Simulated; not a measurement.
# VOF2 (model structure) sheet: optical absorption, part 2 of 2

Aim: how much light one layer of VOF2 (model structure) absorbs, and at which energies. The cell was made here by substitution or stacking, whether or not such a phase is known.

DFT, PBE+U, plane-wave PAW, default files, scalar-relativistic, independent-particle optical response without local fields.

So far: The starting structure; Relaxation.

### Step 3. Ground state and bands

First the ground state: is it a metal or has it a gap?

This step: DFT, PBE+U, plane-wave PAW, default files, scalar-relativistic, ground state.

The cell differs from the one that the last finished run ended in (c 29.152 → 17.470 Å).

input.yaml reads:

```yaml
crystal:
  lattice:
    - [4.8437713203, -0.3542688859, 0.0]
    - [2.087122427, 2.2280350603, 0.0]
    - [0.0, 0.0, 17.47]
  atoms:
    - { symbol: V, position: [0.9335703784, 0.5664296216, 0.5], spin: 2.0 }
    - { symbol: F, position: [-0.00101033, 0.00101033, 0.4291877162] }
    - { symbol: F, position: [-0.00101033, 0.00101033, 0.5708122838] }
    - { symbol: O, position: [0.5019530315, -0.0019530315, 0.5] }
magnetization:
  spin_polarized: true
kpoints:
  mp_grid: { grid: [11, 11, 1] }
  band_path:
    path:
      - [0.0, 0.0, 0.0]
      - [-0.5, -0.5, 0.0]
      - [0.0, -0.5, 0.0]
      - [0.5, 0.0, 0.0]
      - [0.0, 0.0, 0.0]
      - [0.0, -0.5, 0.0]
    npoints: 12
scf:
  occupations: { method: fermi_dirac, width: 0.05 }
  n_extra_bands: 9
hamiltonian:
  xc: pbe
  pseudopotentials: { kind: paw }
  hubbard: [{ species: V, l: d, u_eff: 3.25 }]
output:
  forces: true
  stress: true
  populations: true
  write_bands: true
  write_density: true
  write_potential: true
  elf: true
  volumetric_format: npy
```

Started as:

```
dft run input.yaml --threads 4 --pin off --max-ram 8192MiB --backend cpu --events-out ev --progress --plain --runs-dir out
```

Numbers of over 12 decimals in the logs are rounded to 6 here.

Log:

```text
[...]
Crystal: 4 atoms, lattice volume = 201.455 Å³
Basis set: ecut = 420 eV, 3921 PW (Γ), exchange–correlation on 72×48×240 points (8 copies of the dense FFT grid, shifted against one another)
Bands: 26, of which v1, the nominal top of the filled ones, is band 17 counted from 1 (16 counted from 0)
Symmetry: 4 space group operations
[...]
k-points: 36 of 121 (time reversal used)
[...]
Starting moments: Σ|m| = 2 μB on 1 of 4 sites
[...]
SCF iter   1: F=—  HF=-5099.230436 eV  |F-HF|=—  |Δ(HF+E_count)|=         —  Δρ=5.96e-2 (↑5.96e-2 ↓4.39e-2)  dr2=1.85e1  dr2_m=8.92e-1  M=1.000 μB ∫|m|=1.293 μB  β_m=0.30  ethr=3.10e-3  ⟨swp⟩=6.9  Hψ=9030  notcnv=0  defer=4
[...]
SCF iter  15: F=-5096.438225 eV  HF=-5096.438225 eV  |F-HF|=1.38e-9  |Δ(HF+E_count)|=   1.37e-7  Δρ=1.27e-6 (↑9.79e-7 ↓1.27e-6)  dr2=8.14e-10  dr2_m=2.05e-9  M=1.000 μB ∫|m|=1.344 μB  ethr=3.03e-10  ⟨swp⟩=17.1  Hψ=14663  notcnv=0
SCF 1 converged in 15 iterations: F = -5096.438225 eV  dr2 = 8.14e-10
[...]
WARN: The output density's exchange-correlation potential varies sharply where the density is thin. Do not read a vacuum level from v_tot or v_xc, or from such a field of the output density. On a cell that repeats whose density bears no net charge and no dipole along the vacuum's axis use v_es (v_loc + v_h of the components); under efield.dipole_correction with no amplitude use v_es + v_field, which holds any externa [...]
NSCF: frozen V_eff on 61 k-points
SCF converged after 15 iterations
Magnetization: 1.0000 μB (17.0000 up, 16.0000 down)
Absolute magnetization: 1.3457 μB (∫|ρ↑−ρ↓|, with the PAW one-centre terms)
[...]
Per-site moments (μB) at R_I (Å): [(0.755900, 0.672505), (0.00233107, 0.816865), (0.00233107, 0.816865), (-0.121913, 0.672505)]
Free energy (F): -5096.438225 eV
[...]
Internal energy: -5096.438225 eV  (E = F + TS)
E sigma→0 (E₀):  -5096.438225 eV
Fermi energy:    -3.997234 eV
[...]
--- Forces (eV/Å), atoms counted from 1 ---
  atom   1  V     -0.00243428     0.00228032    -0.00000000
  atom   2  F     -0.00019504     0.00018270    -0.00002236
  atom   3  F     -0.00019504     0.00018270     0.00002236
  atom   4  O      0.00282967    -0.00265071     0.00000000
  max |Σ_I F_I| component: 5.32e-6 eV/Å
--- Stress (GPa, compression-positive) ---
        0.007076      -0.010416       0.000000
       -0.010416       0.005714       0.000000
        0.000000       0.000000      -0.000369
  P = ⅓ Tr σ = 0.0041 GPa (0.041 kbar)
--- Band table (eV; the first three rows and the last of 72) ---
  k-point 0 ↑: bands = [... 13 lower, -6.8398, -6.7323, -6.1848, -5.2838, -2.6383, -2.5863, -1.4242, -0.3033, ... 5 higher]
  k-point 1 ↑: bands = [... 13 lower, -6.9869, -6.6252, -6.3206, -5.3251, -2.5432, -2.5343, -1.1734, -0.3825, ... 5 higher]
  k-point 2 ↑: bands = [... 13 lower, -7.5393, -6.5036, -6.5007, -5.3551, -2.3443, -2.3160, -0.5618, -0.5496, ... 5 higher]
  k-point 35 ↓: bands = [... 13 lower, -7.1905, -6.9106, -6.6348, -1.9662, -1.7769, -0.7066, -0.4530, -0.3621, ... 5 higher]
Occupation matrices written to <dir>
--- Löwdin populations: 4 sites ---
  site symbol       q [e]    m [muB]
     0      V     11.4299     1.1528
     1      F      7.4846     0.0037
     2      F      7.4846     0.0037
     3      O      6.4952    -0.1728
  spilling = 0.003202 (of n_electrons = 33.000000)
```

The job ended after 16 s (4 threads of Intel Xeon 6975P-C (Granite Rapids), shared host; peak memory 0.87 GiB).

This step gave:

| Item | Value |
| --- | --- |
| free energy | -5096.4382 eV |
| Fermi energy | -3.997 eV |
| gap by band count | 2.545 eV |
| magnetization | 1 μB |
| absolute magnetization | 1.346 μB |
| site moments | 0.7559, 0.002331, 0.002331, -0.1219 μB |
| electrons | 33 |
| symmetry operations | 4 |
| gap on the k-mesh | 2.545 eV |
| gap on the path | 2.544 eV |

There is a gap, 2.54 eV on the path, so no carriers' term is needed.

Both spins together. Electronic bands along the path, in eV, zero at the Fermi level; v1 is the highest filled band, c1 the lowest empty one:

```csv
point,v4,v3,v2,v1,c1,c2,c3,c4
Γ,-2.68,-2.22,-2.19,-1.29,1.36,1.41,2.19,2.23
halfway,-2.63,-2.62,-2.54,-1.44,1.29,1.34,2.08,2.11
X,-2.88,-2.64,-2.60,-1.75,1.26,1.40,2.03,2.23
halfway,-3.02,-2.61,-2.51,-1.75,1.82,1.96,2.64,2.67
S,-3.37,-2.31,-2.23,-1.75,2.35,2.59,3.12,3.15
halfway,-2.54,-2.49,-2.49,-1.37,2.45,2.53,3.11,3.23
Y,-2.83,-2.21,-2.15,-1.42,2.53,2.60,3.14,3.26
halfway,-2.56,-2.42,-2.33,-1.40,1.93,2.01,2.70,2.79
Γ,-2.68,-2.22,-2.19,-1.29,1.36,1.41,2.19,2.23
halfway,-2.55,-2.54,-2.51,-1.40,1.88,1.90,2.61,2.64
S,-3.37,-2.31,-2.23,-1.75,2.35,2.59,3.12,3.15
```

Spin density in the ca plane at fractional y = 0.001, with atoms of F and O within 0.2 Å of it.

Ten even steps from '0' (-0.20 e/Å³) to '9' (0.05 e/Å³), each cell a mean:
```
77777777777777777887788877887777777777777777
77777777777777777777899877777777777777777777
77777777777777777778899888777777777777777777
77777777777777777788888888777777777777777777
77777777777777777777755677777777777777777777
77777777777777777777610477777777777777777777
77777777777777777777632577777777777777777777
77777777777777777777776777777777777777777777
77777777777777777777777777777777777777777777
77777777777777777777888877777777777777777777
77777777777777777877788877877777777777777777
77777777777777778897788778987777777777777777
```
Atoms in or near the plane, at fractional coordinates: F at (0.43, 0.00), F at (0.57, 0.00), O at (0.50, 0.50).

ELF in the ca plane at fractional y = 0.001, with atoms of F and O within 0.2 Å of it. It is the smooth field of the valence electrons, not physical close to the nuclei.

Ten even steps from '0' (0.00) to '9' (0.82), each cell a mean:
```
00000000000000026998931798984100000000000000
00000000000000014798510379852000000000000000
00000000000000001232111013320000000000000000
00000000000000000001355420000000000000000000
00000000000000000004899972000000000000000000
00000000000000000016975984000000000000000000
00000000000000000015998973000000000000000000
00000000000000000001699830000000000000000000
00000000000000000010123201100000000000000000
00000000000000002566300156631000000000000000
00000000000000015899820599973000000000000000
00000000000000026986941786984100000000000000
```
Atoms in or near the plane, at fractional coordinates: F at (0.43, 0.00), F at (0.57, 0.00), O at (0.50, 0.50).

### Step 4. Spectrum

With the density converged, the vertical transitions are summed over the zone.

This step: DFT, PBE+U, plane-wave PAW, default files, scalar-relativistic, independent-particle optical response without local fields.

input.yaml, the sections that differ from step 3:

```yaml
kpoints:
  mp_grid: { grid: [11, 11, 1] }
scf:
  occupations: { method: gaussian, width: 0.02 }
output:
  optics:
    e_range: [0, 20]
    de: 0.05
    sigma: 0.15
    nscf_kmesh: { grid: [20, 20, 1] }
    bands: { spectra_wanted_up_to: 20 }
# crystal, magnetization, hamiltonian: as in step 3
```

Log:

```text
[...]
Crystal: 4 atoms, lattice volume = 201.455 Å³
Basis set: ecut = 420 eV, 3921 PW (Γ)
Bands: 22, of which v1, the nominal top of the filled ones, is band 17 counted from 1 (16 counted from 0)
Symmetry: 4 space group operations
[...]
k-points: 36 of 121 (time reversal used)
[...]
Starting moments: Σ|m| = 2 μB on 1 of 4 sites
[...]
SCF iter   1: F=—  HF=-5099.219571 eV  |F-HF|=—  |Δ(HF+E_count)|=         —  Δρ=5.96e-2 (↑5.96e-2 ↓4.39e-2)  dr2=1.85e1  dr2_m=8.93e-1  M=1.000 μB ∫|m|=1.291 μB  β_m=0.30  ethr=3.10e-3  ⟨swp⟩=6.3  Hψ=7571  notcnv=0
[...]
SCF iter  19: F=-5096.438262 eV  HF=-5096.438262 eV  |F-HF|=5.46e-12  |Δ(HF+E_count)|=    0.00e0  Δρ=3.78e-8 (↑3.78e-8 ↓2.62e-8)  dr2=3.17e-12  dr2_m=1.23e-12  M=1.000 μB ∫|m|=1.344 μB  ethr=1.00e-12  ⟨swp⟩=9.5  Hψ=5678  notcnv=0
SCF 1 converged in 19 iterations: F = -5096.438262 eV  dr2 = 3.17e-12
[...]
output.optics: what the bands over the 68 summed would add to eps1, eps2 and the energy-loss function is held between a lower and an upper bound (7 Lanczos steps). eps1, eps2 and their loss function (loss_summed_bands) are given on every row as the summed bands alone make them. Along an axis, on a row where the two bounds hold the loss function to about 1 % of the greater of itself and 0.5 % of |1/eps|, its cell (loss_completed) is given, with the completed eps1 and eps2 that it is formed of (a cell that is left empty reads nan in the table and null in the record). The two bounds hold it so along every axis on all 401 rows up to 20.000 eV. [rest of the remark cut]
SCF converged after 19 iterations
Magnetization: 1.0000 μB (17.0000 up, 16.0000 down)
Absolute magnetization: 1.3456 μB (∫|ρ↑−ρ↓|, with the PAW one-centre terms)
[...]
Per-site moments (μB) at R_I (Å): [(0.755886, 0.672505), (0.00232947, 0.816865), (0.00232947, 0.816865), (-0.121895, 0.672505)]
Free energy (F): -5096.438262 eV
[...]
Internal energy: -5096.438262 eV  (E = F + TS)
E sigma→0 (E₀):  -5096.438262 eV
Fermi energy:    -4.011558 eV
[...]
--- Band table (eV; the first three rows and the last of 72) ---
  k-point 0 ↑: bands = [... 13 lower, -6.8398, -6.7323, -6.1848, -5.2838, -2.6382, -2.5862, -1.4243, -0.3033, ... 1 higher]
  k-point 1 ↑: bands = [... 13 lower, -6.9868, -6.6252, -6.3206, -5.3251, -2.5431, -2.5342, -1.1735, -0.3824, ... 1 higher]
  k-point 2 ↑: bands = [... 13 lower, -7.5392, -6.5036, -6.5007, -5.3551, -2.3442, -2.3159, -0.5618, -0.5496, ... 1 higher]
  k-point 35 ↓: bands = [... 13 lower, -7.1904, -6.9106, -6.6347, -1.9662, -1.7769, -0.7066, -0.4530, -0.3621, ... 1 higher]
Occupation matrices written to <dir>
```

It took 1.8 min on 4 threads; peak memory 4.1 GiB; 6.5 min of CPU time.

Numbers from this step:

| Quantity | Value |
| --- | --- |
| magnetization | 1.000 μB |
| site moments | 0.7559, 0.002329, 0.002329, -0.1219 μB |
| static polarisability along x | 1.300 Å |
| onset (0.5 % absorbance, or the direct gap if higher) | 3.462 eV |
| strongest absorbance peak | 5.458 eV |
| peak absorbance | 7.570 % |
| least direct gap on the mesh | 2.646 eV |
| bands summed | 68 |
| spectra valid up to | 26.37 eV |
| program's estimate of the k-sum error in Im epsilon | 0.49 % |
| electrons in the f-sum | 14.86 |

Absorbance of the free sheet against photon energy; read off at these points:

| photon energy (eV) | E ∥ x (%) | E ∥ y (%) |
| --- | --- | --- |
| 2.00 | 0 | 0 |
| 2.50 | 0.0253 | 0.0284 |
| 3.00 | 0.200 | 0.210 |
| 3.50 | 0.683 | 0.622 |
| 4.00 | 5.85 | 5.28 |
| 4.10 | 6.23 | 5.63 |
| 4.50 | 5.22 | 4.71 |
| 5.00 | 6.89 | 6.30 |
| 5.50 | 7.49 | 6.81 |
| 6.00 | 5.68 | 5.31 |
| 6.20 | 6.39 | 5.90 |
| 6.50 | 5.21 | 4.83 |
| 7.00 | 6.55 | 6.78 |
| 7.40 | 7.39 | 7.80 |
| 7.50 | 7.17 | 7.60 |
| 8.00 | 3.51 | 3.53 |
| 8.50 | 5.26 | 5.67 |
| 8.65 | 5.77 | 6.22 |
| 9.00 | 4.19 | 4.36 |
| 9.50 | 2.56 | 2.59 |
| 10.00 | 1.84 | 1.83 |
| 10.50 | 1.70 | 1.70 |
| 11.00 | 1.29 | 1.25 |
| 11.50 | 1.45 | 1.39 |
| 12.00 | 1.39 | 1.35 |
| 12.50 | 1.45 | 1.42 |
| 13.00 | 1.45 | 1.43 |
| 13.50 | 1.98 | 2.01 |
| 14.00 | 2.56 | 2.57 |
| 14.50 | 2.56 | 2.58 |
| 15.00 | 3.23 | 3.28 |
| 15.50 | 3.29 | 3.37 |
| 16.00 | 2.97 | 3.05 |
| 16.50 | 4.40 | 4.62 |
| 17.00 | 4.13 | 4.26 |
| 17.50 | 3.74 | 3.81 |
| 18.00 | 4.49 | 4.52 |
| 18.50 | 4.78 | 4.82 |
| 19.00 | 4.72 | 4.89 |
| 19.50 | 4.81 | 4.98 |
| 20.00 | 4.87 | 5.02 |

The Im polarisability per area by photon energy; read off at these points:

| photon energy (eV) | E ∥ x (Å) | E ∥ y (Å) |
| --- | --- | --- |
| 2.00 | 0 | 0 |
| 2.50 | 0.0159 | 0.0179 |
| 3.00 | 0.105 | 0.110 |
| 3.50 | 0.309 | 0.281 |
| 4.00 | 2.44 | 2.19 |
| 4.10 | 2.55 | 2.29 |
| 4.50 | 1.92 | 1.73 |
| 5.00 | 2.33 | 2.11 |
| 5.50 | 2.32 | 2.09 |
| 6.00 | 1.58 | 1.47 |
| 6.50 | 1.33 | 1.23 |
| 7.00 | 1.57 | 1.63 |
| 7.35 | 1.70 | 1.79 |
| 7.50 | 1.62 | 1.72 |
| 8.00 | 0.714 | 0.718 |
| 8.50 | 1.03 | 1.11 |
| 8.65 | 1.11 | 1.21 |
| 9.00 | 0.765 | 0.796 |
| 9.50 | 0.435 | 0.440 |
| 10.00 | 0.294 | 0.293 |
| 10.50 | 0.258 | 0.258 |
| 11.00 | 0.186 | 0.181 |
| 11.50 | 0.201 | 0.192 |
| 12.00 | 0.185 | 0.179 |
| 12.50 | 0.185 | 0.181 |
| 13.00 | 0.177 | 0.176 |
| 13.50 | 0.235 | 0.238 |
| 14.00 | 0.294 | 0.296 |
| 14.50 | 0.285 | 0.287 |
| 15.00 | 0.349 | 0.355 |
| 15.50 | 0.344 | 0.353 |
| 16.00 | 0.300 | 0.309 |
| 16.50 | 0.438 | 0.461 |
| 17.00 | 0.398 | 0.411 |
| 17.50 | 0.349 | 0.356 |
| 18.00 | 0.410 | 0.414 |
| 18.30 | 0.459 | 0.466 |
| 18.50 | 0.426 | 0.430 |
| 19.00 | 0.410 | 0.425 |
| 19.50 | 0.407 | 0.422 |
| 20.00 | 0.402 | 0.415 |

Re polarisability per area against photon energy:

| photon energy (eV) | E ∥ x (Å) | E ∥ y (Å) |
| --- | --- | --- |
| 0.0 | 1.30 | 1.24 |
| 0.5 | 1.31 | 1.25 |
| 1.0 | 1.34 | 1.28 |
| 1.5 | 1.40 | 1.34 |
| 2.0 | 1.51 | 1.44 |
| 2.5 | 1.72 | 1.64 |
| 3.0 | 1.93 | 1.82 |
| 3.5 | 2.75 | 2.54 |
| 4.0 | 2.58 | 2.41 |
| 4.5 | 1.21 | 1.20 |
| 5.0 | 1.05 | 1.04 |
| 5.5 | 0.203 | 0.313 |
| 6.0 | 0.158 | 0.262 |
| 6.5 | -0.153 | 0.0235 |
| 7.0 | 0.346 | 0.550 |
| 7.5 | -0.532 | -0.462 |
| 8.0 | -0.315 | -0.248 |
| 8.5 | -0.334 | -0.297 |
| 9.0 | -0.698 | -0.724 |
| 9.5 | -0.555 | -0.564 |
| 10.0 | -0.349 | -0.347 |
| 10.5 | -0.251 | -0.246 |
| 11.0 | -0.174 | -0.168 |
| 11.5 | -0.0752 | -0.0664 |
| 12.0 | -0.0287 | -0.0140 |
| 12.5 | 0.0247 | 0.0399 |
| 13.0 | 0.0855 | 0.104 |
| 13.5 | 0.136 | 0.148 |
| 14.0 | 0.139 | 0.154 |
| 14.5 | 0.147 | 0.163 |
| 15.0 | 0.118 | 0.130 |
| 15.5 | 0.122 | 0.138 |
| 16.0 | 0.183 | 0.204 |
| 16.5 | 0.125 | 0.130 |
| 17.0 | 0.0361 | 0.0341 |
| 17.5 | 0.0840 | 0.0841 |
| 18.0 | 0.102 | 0.106 |
| 18.5 | 0.00278 | 0.00834 |
| 19.0 | 0.0717 | 0.0820 |
| 19.5 | -0.0409 | -0.0441 |
| 20.0 | 0.0220 | 0.0249 |

### Step 5. Summary of results

| Property | Result |
| --- | --- |
| gap on the path | 2.54 eV |
| static polarisability along x | 1.30 Å |
| onset (0.5 % absorbance, or the direct gap if higher) | 3.46 eV |
| strongest absorbance peak | 5.46 eV |
| peak absorbance | 7.57 % |

What this shows: At this level (PBE+U, independent particles) the VOF2 sheet has a static in-plane polarisability of 1.30 Å and absorbs 0.0 % of green light at normal incidence (E ∥ x). The absorbance passes 0.5 % only at 3.46 eV, 0.82 eV above the least direct gap: the lowest transitions are weak or forbidden for this polarisation, or few states take part. In the base run the highest peak of the absorbance is 7.6 % of normally incident light, at 5.46 eV (E ∥ x, up to 20 eV). Excitons and phonon-assisted transitions are missing, and so are local fields. In the base run ε includes the program's bounded estimate of what the bands above those summed add. The magnetic state comes from one start and need not be the lowest. In the base run the cell is 17.5 Å high, and the in-plane polarisability is (ε − 1) times that height over 4π; a run in another cell uses its own height.

[Logs are printed without paths, hosts, clocks, repeated set-up lines and the standing remarks that a program may print on its own settings, such as how far it seeks lower states.]

[Hosts, paths, dates, database ids (printed as entryN), source tags and the programs' standing remarks are cut or masked in the printed files.]
